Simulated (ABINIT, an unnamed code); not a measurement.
## How the form of the self-energy moves the gap of SnS2 (P6_3mc)

Wanted: the gap of SnS2 (P6_3mc) under several approximations, with cost.

Calculated with ABINIT 10.8.3; PBEsol and many-body steps on it, plane waves.

## (1) Set-up

It takes space group P6_3mc (No. 186, hexagonal). The conventional cell has a = 3.676 Å, b = 3.676 Å, c = 12.339 Å, α = 90.00°, β = 90.00°, γ = 120.00°. Sn has 6 S at 2.58 Å nearest. Nearest to S lie 3 Sn at 2.58 Å. S has 3 Sn at 2.58 Å nearest. Farther neighbours and most contacts between anions are not listed.

Coordinates:

```cif
data_structure
_symmetry_space_group_name_H-M 'P 1'
_symmetry_Int_Tables_number 1
_cell_length_a 3.6758
_cell_length_b 3.6758
_cell_length_c 12.3389
_cell_angle_alpha 90.000
_cell_angle_beta 90.000
_cell_angle_gamma 120.000
_cell_volume 144.39
loop_
_atom_site_label
_atom_site_type_symbol
_atom_site_fract_x
_atom_site_fract_y
_atom_site_fract_z
_atom_site_occupancy
Sn1 Sn 0.33333 0.66667 0.62500 1
Sn2 Sn 0.66667 0.33333 0.12500 1
S3 S 0.66667 0.33333 0.74340 1
S4 S 0.33333 0.66667 0.24340 1
S5 S 0.00000 0.00000 0.00659 1
S6 S 0.00000 0.00000 0.50659 1
```

The cell and positions are those that the Materials Project relaxed with its own functionals (PBE, PBE+U or r2SCAN), kept fixed. This is not the form that SnS2 usually takes at ambient conditions.

## (2) Empty states on the mesh, 3×3×1 mesh, 765 bands

This step: ABINIT 10.8.3; DFT, PBEsol, plane waves, norm-conserving pseudopotentials.

The sums over transitions need many empty states on a uniform mesh; this step solves for them.

Contents of run.abi:

```
acell 3*1.0 Angstrom
rprim 
  3.675846880480 -0.000000000020 0.000000000000
  -1.837923440222 3.183376778928 0.000000000000
  0.000000000000 0.000000000000 12.338948620000
ntypat 2
znucl 50 16
natom 6
typat 1 1 2 2 2 2
xred 
  0.333333333333 0.666666666667 0.625000000000
  0.666666666667 0.333333333333 0.125000000000
  0.666666666667 0.333333333333 0.743404120000
  0.333333333333 0.666666666667 0.243404120000
  0.000000000000 0.000000000000 0.006587810000
  0.000000000000 0.000000000000 0.506587810000
pp_dirpath "pseudos"
pseudos "Sn.upf, S.upf"
ecut 38
ngkpt 3 3 1
nshiftk 1
shiftk 0 0 0
kptopt 1
chksymbreak 0
iscf -2
irdden 1
istwfk *1
nband 765
nbdbuf 68
tolwfr 1e-09
nstep 60
prtvol 0
indata_prefix "in"
outdata_prefix "out"
tmpdata_prefix "tmp"
```

Launch:

```bash
$ OMP_NUM_THREADS=1 mpirun -n 8 abinit run.abi > log
```

Numbers of over 12 decimals in the logs are rounded to 6 here.

The log of the run:

```text
.Version 10.8.3 of ABINIT. v10.8.2 released Aug 2026.

 Symmetries : space group P6_3 m c (#186); Bravais hP (primitive hexag.)
[... echo of the input left out ...]
== DATASET  1 ==================================================================
-   mpi_nproc: 8, omp_nthreads: 1 (-1 if OMP is not activated)
-    --> not optimal distribution: autoparal keyword recommended in input file <--

--- !DatasetInfo
iteration_state: {dtset: 1, }
dimensions: {natom: 6, nkpt: 3, mband: 765, nsppol: 1, nspinor: 1, nspden: 1, mpw: 11033, }
cutoff_energies: {ecut:  38.0, pawecutdg:  -1.0, }
[...]
5.99765    5.99765    6.01516    6.04463    6.04467    6.06159    6.06168    6.06377
   6.06707    6.07010    6.07033    6.08284    6.08356    6.11671    6.12254    6.12330
   6.13023    6.13439    6.14501    6.15600    6.16878
 prteigrs : prtvol=0 or 1, do not print more k-points.

== END DATASET(S) ==============================================================
================================================================================

 -outvars: echo values of variables after computation  --------
            nband         765
             nkpt           3
          spgroup         186
 [... the other variables as echoed above ...]

 Calculation completed.
```

Wall time 27 min (8 MPI ranks of Arm Neoverse N1, shared host); peak memory 1.3 GiB.

Numbers from this step:

- gap: 1.901 eV
- k of the valence top: 0, 0, 0
- k of the conduction bottom: 0.3333, 0, 0
- least direct gap: 1.958 eV
- k points computed: 3
- lowest point of the top converged band, above the valence top: 150.3094 eV

On this mesh the gap is 1.901 eV.

The density comes from a self-consistent run that is not shown.

## (3) Screening, 3×3×1 mesh, 304 bands, screening to 141.5 eV

The RPA dielectric matrix is built and inverted for each q.

This step: RPA screening on PBEsol, plane waves, norm-conserving pseudopotentials.

Edit run.abi of step 2 so:

```diff
@@ -24,10 +24,11 @@
 chksymbreak 0
-iscf -2
-irdden 1
 istwfk *1
-nband 765
-nbdbuf 68
-tolwfr 1e-09
-nstep 60
-prtvol 0
+occopt 1
+irdwfk 1
+optdriver 3
+nband 304
+ecuteps 5.2
+inclvkb 2
+awtr 1
+symchi 1
 indata_prefix "in"
```

The log of the run:

```text
.Version 10.8.3 of ABINIT. v10.8.2 released Aug 2026.

 Symmetries : space group P6_3 m c (#186); Bravais hP (primitive hexag.)
[... echo of the input left out ...]
== DATASET  1 ==================================================================
-   mpi_nproc: 8, omp_nthreads: 1 (-1 if OMP is not activated)

--- !DatasetInfo
iteration_state: {dtset: 1, }
dimensions: {natom: 6, nkpt: 3, mband: 304, nsppol: 1, nspinor: 1, nspden: 1, mpw: 11033, }
cutoff_energies: {ecut:  38.0, pawecutdg:  -1.0, }
electrons: {nelect:   6.80000000E+01, charge:   0.00000000E+00, occopt:   1.00000000E+00, tsmear:   1.00000000E-02, }

 SCREENING: Calculation of the susceptibility and dielectric matrices

 Based on a program developped by R.W. Godby, V. Olevano, G. Onida, and L. Reining.
 Incorporated in ABINIT by V. Olevano, G.-M. Rignanese, and M. Torrent.
.Using double precision arithmetic ; gwpc =  8

[... cell and pseudopotentials left out ...]
--------------------------------------------------------------------------------

 ==== K-mesh for the wavefunctions ====
 Number of points in the irreducible wedge :     3
[... list of points left out ...]
 Together with 12 symmetry operations and time-reversal symmetry
 yields     9 points in the full Brillouin Zone.

 ==== Q-mesh for the screening function ====
 Number of points in the irreducible wedge :     3
[... list of points left out ...]
 Together with 12 symmetry operations and time-reversal symmetry
 yields     9 points in the full Brillouin Zone.

 setmesh: FFT mesh size selected  =    24x   24x   90
          total number of points  =        51840

 vcoul_init : cutoff-mode = AUXILIARY_FUNCTION
 q-points for optical limit:   1
     1)      0.000010    0.000020    0.000030

- screening: taking advantage of time-reversal symmetry
- Maximum band index for partially occupied states nbvw = 34
- Remaining bands to be divided among processors   nbcw = 270
- Number of bands treated by each node ~33

 Number of electrons calculated from density =   68.0000; Expected =   68.0000
 average of density, n =  0.069789
 r_s =    1.5067
 omega_plasma =   25.4830 [eV]

 calculating chi0 at frequencies [eV] :
  1    0.000000E+00    0.000000E+00
  2    0.000000E+00    2.548296E+01

--------------------------------------------------------------------------------
  q-point number  1        q = ( 0.000000, 0.000000, 0.000000) [r.l.u.]
--------------------------------------------------------------------------------
[... chi0 elements left out ...]
 For q-point:  0.000010 0.000020 0.000030
  dielectric constant =  12.3486
  dielectric constant without local fields =  13.9419

  Average fulfillment of the sum rule on Im[epsilon] for q-point    1 :     73.71  [%]
[... wings left out ...]
  q-point number  2        q = ( 0.333333, 0.000000, 0.000000) [r.l.u.]
--------------------------------------------------------------------------------
[... chi0 elements left out ...]
  Average fulfillment of the sum rule on Im[epsilon] for q-point    2 :     72.39  [%]

 [... 1 further q-points ...]
```

Run time: 2.1 min. Hardware: 8 MPI ranks; peak memory 2.8 GiB.

Numbers from this step:

```yaml
eps_infinity_with_local_fields_on_this_mesh_along_the_program_s_q_direction: 12.35
the_same_without_local_fields: 13.94
plasma_frequency: 25.48 eV
plane_waves_in_the_screening_matrix: 575
```

Local fields lower ε∞ by 11 %. On a Γ-centred mesh this coarse the value itself is usually too large, while a short band sum pulls it down.

## (4) G0W0, Godby-Needs plasmon pole

The self-energy is evaluated for the states that the input lists, and the levels follow from it, in one-shot runs by the linearised quasiparticle equation.

This step: G0W0 on PBEsol, plane waves, norm-conserving pseudopotentials.

Edit run.abi of step 3 so:

```diff
@@ -27,8 +27,17 @@
 irdwfk 1
-optdriver 3
+optdriver 4
 nband 304
+gwcalctyp 0
+ecutsigx 38
+symsigma 1
+nkptgw 2
+kptgw 
+  0.0000000000 0.0000000000 0.0000000000
+  0.3333333333 0.0000000000 0.0000000000
+bdgw 
+  32 36
+  33 36
 ecuteps 5.2
-inclvkb 2
-awtr 1
-symchi 1
+irdscr 1
+ppmodel 1
 indata_prefix "in"
```

The log of the run:

```text
.Version 10.8.3 of ABINIT. v10.8.2 released Aug 2026.

 Symmetries : space group P6_3 m c (#186); Bravais hP (primitive hexag.)
[... echo of the input left out ...]
== DATASET  1 ==================================================================
-   mpi_nproc: 8, omp_nthreads: 1 (-1 if OMP is not activated)

--- !DatasetInfo
iteration_state: {dtset: 1, }
dimensions: {natom: 6, nkpt: 3, mband: 304, nsppol: 1, nspinor: 1, nspden: 1, mpw: 11033, }
cutoff_energies: {ecut:  38.0, pawecutdg:  -1.0, }
electrons: {nelect:   6.80000000E+01, charge:   0.00000000E+00, occopt:   1.00000000E+00, tsmear:   1.00000000E-02, }

 SIGMA: Calculation of the GW corrections

 Based on a program developped by R.W. Godby, V. Olevano, G. Onida, and L. Reining.
 Incorporated in ABINIT by V. Olevano, G.-M. Rignanese, and M. Torrent.
.Using double precision arithmetic ; gwpc =  8

[... cell and pseudopotentials left out ...]
--------------------------------------------------------------------------------

 ==== K-mesh for the wavefunctions ====
 Number of points in the irreducible wedge :     3
[... list of points left out ...]
 Together with 12 symmetry operations and time-reversal symmetry
 yields     9 points in the full Brillouin Zone.

 ==== Q-mesh for screening function ====
 Number of points in the irreducible wedge :     3
[... list of points left out ...]
 Together with 12 symmetry operations and time-reversal symmetry
 yields     9 points in the full Brillouin Zone.

 vcoul_init : cutoff-mode = AUXILIARY_FUNCTION
 q-points for optical limit:   1
     1)      0.000010    0.000020    0.000030
 setmesh: FFT mesh size selected  =    45x   45x  144
          total number of points  =       291600

 Number of electrons calculated from density =   68.0000; Expected =   68.0000
 average of density, n =  0.069789
 r_s =    1.5067
 omega_plasma =   25.4830 [eV]

 === KS Band Gaps ===
  >>>> For spin  1
   Minimum direct gap =   1.9581 [eV], located at k-point      :   0.0000  0.0000  0.0000
   Fundamental gap    =   1.9007 [eV], Top of valence bands at :   0.0000  0.0000  0.0000
                                       Bottom of conduction at :   0.3333  0.0000  0.0000
 SIGMA fundamental parameters:
 PLASMON POLE MODEL  1
 number of plane-waves for SigmaX                11033
 number of plane-waves for SigmaC and W            575
 number of plane-waves for wavefunctions         11033
 number of bands                                   304
 number of independent spin polarizations            1
 number of spinorial components                      1
 number of k-points in IBZ                           3
 number of q-points in IBZ                           3
 number of symmetry operations                      12
 number of k-points in BZ                            9
 number of q-points in BZ                            9
 number of frequencies for dSigma/dE                 9
 frequency step for dSigma/dE [eV]                0.25
 number of omega for Sigma on real axis              0
 max omega for Sigma on real axis  [eV]           0.00
 zcut for avoiding poles [eV]                     0.10

 EPSILON^-1 parameters (SCR file):
 dimension of the eps^-1 matrix on file            575
 dimension of the eps^-1 matrix used               575
 number of plane-waves for wavefunctions         11033
 number of bands                                   304
 number of q-points in IBZ                           3
 number of frequencies                               2
 number of real frequencies                          1
 number of imag frequencies                          1

 matrix elements of self-energy operator (all in [eV])

 Perturbative Calculation

--- !SelfEnergy_ee
iteration_state: {dtset: 1, }
kpoint     : [   0.000,    0.000,    0.000, ]
spin       : 1
KS_gap     :    1.958
QP_gap     :    3.035
Delta_QP_KS:    1.077
data: !SigmaeeData |
     Band     E0 <VxcDFT>   SigX SigC(E0)      Z dSigC/dE  Sig(E)    E-E0       E
       32   3.733 -13.600 -16.567   2.137   0.764  -0.309 -14.234  -0.634   3.099
       33   3.733 -13.600 -16.567   2.137   0.764  -0.309 -14.234  -0.634   3.099
       34   3.833 -13.191 -16.329   2.228   0.763  -0.310 -13.886  -0.695   3.138
       35   5.791 -12.841  -8.712  -3.647   0.792  -0.262 -12.458   0.382   6.173
       36   6.769 -13.733  -9.378  -3.767   0.785  -0.275 -13.272   0.461   7.230

--- !SelfEnergy_ee
iteration_state: {dtset: 1, }
kpoint     : [   0.333,    0.000,    0.000, ]
spin       : 1
KS_gap     :    1.982
QP_gap     :    3.021
Delta_QP_KS:    1.040
data: !SigmaeeData |
     Band     E0 <VxcDFT>   SigX SigC(E0)      Z dSigC/dE  Sig(E)    E-E0       E
       33   3.705 -13.124 -16.233   2.204   0.764  -0.308 -13.816  -0.691   3.014
       34   3.752 -13.474 -16.427   2.110   0.764  -0.309 -14.118  -0.645   3.107
       35   5.733 -12.635  -8.694  -3.440   0.790  -0.266 -12.239   0.395   6.129
       36   5.996 -12.763  -8.698  -3.540   0.789  -0.267 -12.349   0.414   6.410

== END DATASET(S) ==============================================================
================================================================================

 -outvars: echo values of variables after computation  --------
           etotal      0.0000000000E+00
            nband         304
             nkpt           3
          spgroup         186
 [... the other variables as echoed above ...]

 Calculation completed.
```

The job ended after 52 s (8 MPI ranks; peak memory 2.5 GiB; 6.9 min of CPU time).

This step gave:

```yaml
g0w0_gap_on_the_points_computed: 2.991 eV
starting_gap_on_the_mesh: 1.901 eV
k_of_the_valence_top: 0, 0, 0
k_of_the_conduction_bottom: 0.3333, 0, 0
z_at_the_valence_top: 0.763
z_at_the_conduction_bottom: 0.79
least_direct_g0w0_gap_on_the_computed_points: 3.022 eV
```

The gap on the mesh goes from 1.90 eV to 2.99 eV, a correction of +1.09 eV.

## (5) G0W0, Hybertsen-Louie plasmon pole

Edit run.abi of step 4 so:

```diff
@@ -41,3 +41,3 @@
 irdscr 1
-ppmodel 1
+ppmodel 2
 indata_prefix "in"
```

The log of the run:

```text
.Version 10.8.3 of ABINIT. v10.8.2 released Aug 2026.

 Symmetries : space group P6_3 m c (#186); Bravais hP (primitive hexag.)
[... echo of the input left out ...]
== DATASET  1 ==================================================================
-   mpi_nproc: 8, omp_nthreads: 1 (-1 if OMP is not activated)

--- !DatasetInfo
iteration_state: {dtset: 1, }
dimensions: {natom: 6, nkpt: 3, mband: 304, nsppol: 1, nspinor: 1, nspden: 1, mpw: 11033, }
cutoff_energies: {ecut:  38.0, pawecutdg:  -1.0, }
electrons: {nelect:   6.80000000E+01, charge:   0.00000000E+00, occopt:   1.00000000E+00, tsmear:   1.00000000E-02, }

 SIGMA: Calculation of the GW corrections

 Based on a program developped by R.W. Godby, V. Olevano, G. Onida, and L. Reining.
 Incorporated in ABINIT by V. Olevano, G.-M. Rignanese, and M. Torrent.
.Using double precision arithmetic ; gwpc =  8

[... cell and pseudopotentials left out ...]
--------------------------------------------------------------------------------

 ==== K-mesh for the wavefunctions ====
 Number of points in the irreducible wedge :     3
[... list of points left out ...]
 Together with 12 symmetry operations and time-reversal symmetry
 yields     9 points in the full Brillouin Zone.

 ==== Q-mesh for screening function ====
 Number of points in the irreducible wedge :     3
[... list of points left out ...]
 Together with 12 symmetry operations and time-reversal symmetry
 yields     9 points in the full Brillouin Zone.

 vcoul_init : cutoff-mode = AUXILIARY_FUNCTION
 q-points for optical limit:   1
     1)      0.000010    0.000020    0.000030
 setmesh: FFT mesh size selected  =    45x   45x  144
          total number of points  =       291600

 Number of electrons calculated from density =   68.0000; Expected =   68.0000
[...]
number of omega for Sigma on real axis              0
 max omega for Sigma on real axis  [eV]           0.00
 zcut for avoiding poles [eV]                     0.10

 EPSILON^-1 parameters (SCR file):
 dimension of the eps^-1 matrix on file            575
 dimension of the eps^-1 matrix used               575
 number of plane-waves for wavefunctions         11033
 number of bands                                   304
 number of q-points in IBZ                           3
 number of frequencies                               2
 number of real frequencies                          1
 number of imag frequencies                          1

 matrix elements of self-energy operator (all in [eV])

 Perturbative Calculation

--- !SelfEnergy_ee
iteration_state: {dtset: 1, }
kpoint     : [   0.000,    0.000,    0.000, ]
spin       : 1
KS_gap     :    1.958
QP_gap     :    3.198
Delta_QP_KS:    1.239
data: !SigmaeeData |
     Band     E0 <VxcDFT>   SigX SigC(E0)      Z dSigC/dE  Sig(E)    E-E0       E
       32   3.733 -13.600 -16.567   1.636   0.835  -0.197 -14.711  -1.111   2.622
       33   3.733 -13.600 -16.567   1.636   0.835  -0.197 -14.711  -1.111   2.622
       34   3.833 -13.191 -16.329   1.624   0.833  -0.200 -14.452  -1.261   2.572
[...]
--- !SelfEnergy_ee
iteration_state: {dtset: 1, }
kpoint     : [   0.333,    0.000,    0.000, ]
spin       : 1
KS_gap     :    1.982
QP_gap     :    3.099
Delta_QP_KS:    1.117
data: !SigmaeeData |
     Band     E0 <VxcDFT>   SigX SigC(E0)      Z dSigC/dE  Sig(E)    E-E0       E
[...]
35   5.733 -12.635  -8.694  -3.925   0.845  -0.184 -12.621   0.013   5.747
       36   5.996 -12.763  -8.698  -3.997   0.844  -0.185 -12.705   0.058   6.054

== END DATASET(S) ==============================================================
================================================================================

 -outvars: echo values of variables after computation  --------
           etotal      0.0000000000E+00
            nband         304
             nkpt           3
          spgroup         186
 [... the other variables as echoed above ...]

 Calculation completed.
```

Wall time 51 s (8 MPI ranks); peak memory 2.5 GiB; 6.7 min of CPU time.

This step gave:

```yaml
g0w0_gap_on_the_points_computed: 3.099 eV
starting_gap_on_the_mesh: 1.901 eV
k_of_the_valence_top: 0.3333, 0, 0
k_of_the_conduction_bottom: 0.3333, 0, 0
z_at_the_valence_top: 0.835
z_at_the_conduction_bottom: 0.845
least_direct_g0w0_gap_on_the_computed_points: 3.099 eV
```

Against G0W0 in ABINIT (3×3×1 mesh, 304 bands, screening to 141.5 eV, Godby-Needs plasmon pole), the gap moves by +0.108 eV.

(Continued in part 2 of 2.)

[Paths, hosts, dates, memory and timing lines, banners, echoed tables and standing remarks are left out of the program output.]

[Logs are printed without paths, hosts, clocks, repeated set-up lines and the standing remarks that a program may print on its own settings, such as how far it seeks lower states.]

[Runs of the session that timed out or met a known fault of the program may be left out.]

[Hosts, paths, dates, database ids (printed as entryN), source tags and the programs' standing remarks are cut or masked in the printed files.]

[G0W0 gaps are taken among the corrected bands and points alone; a level outside them can change the order at an edge.]

[Where the unnamed code stands beside ABINIT at settings called matched, ABINIT's density can come from a denser mesh and the files from another edition; pairs whose starting gaps differed by over 0.03 eV were left out, so agreement reads better than it is.]
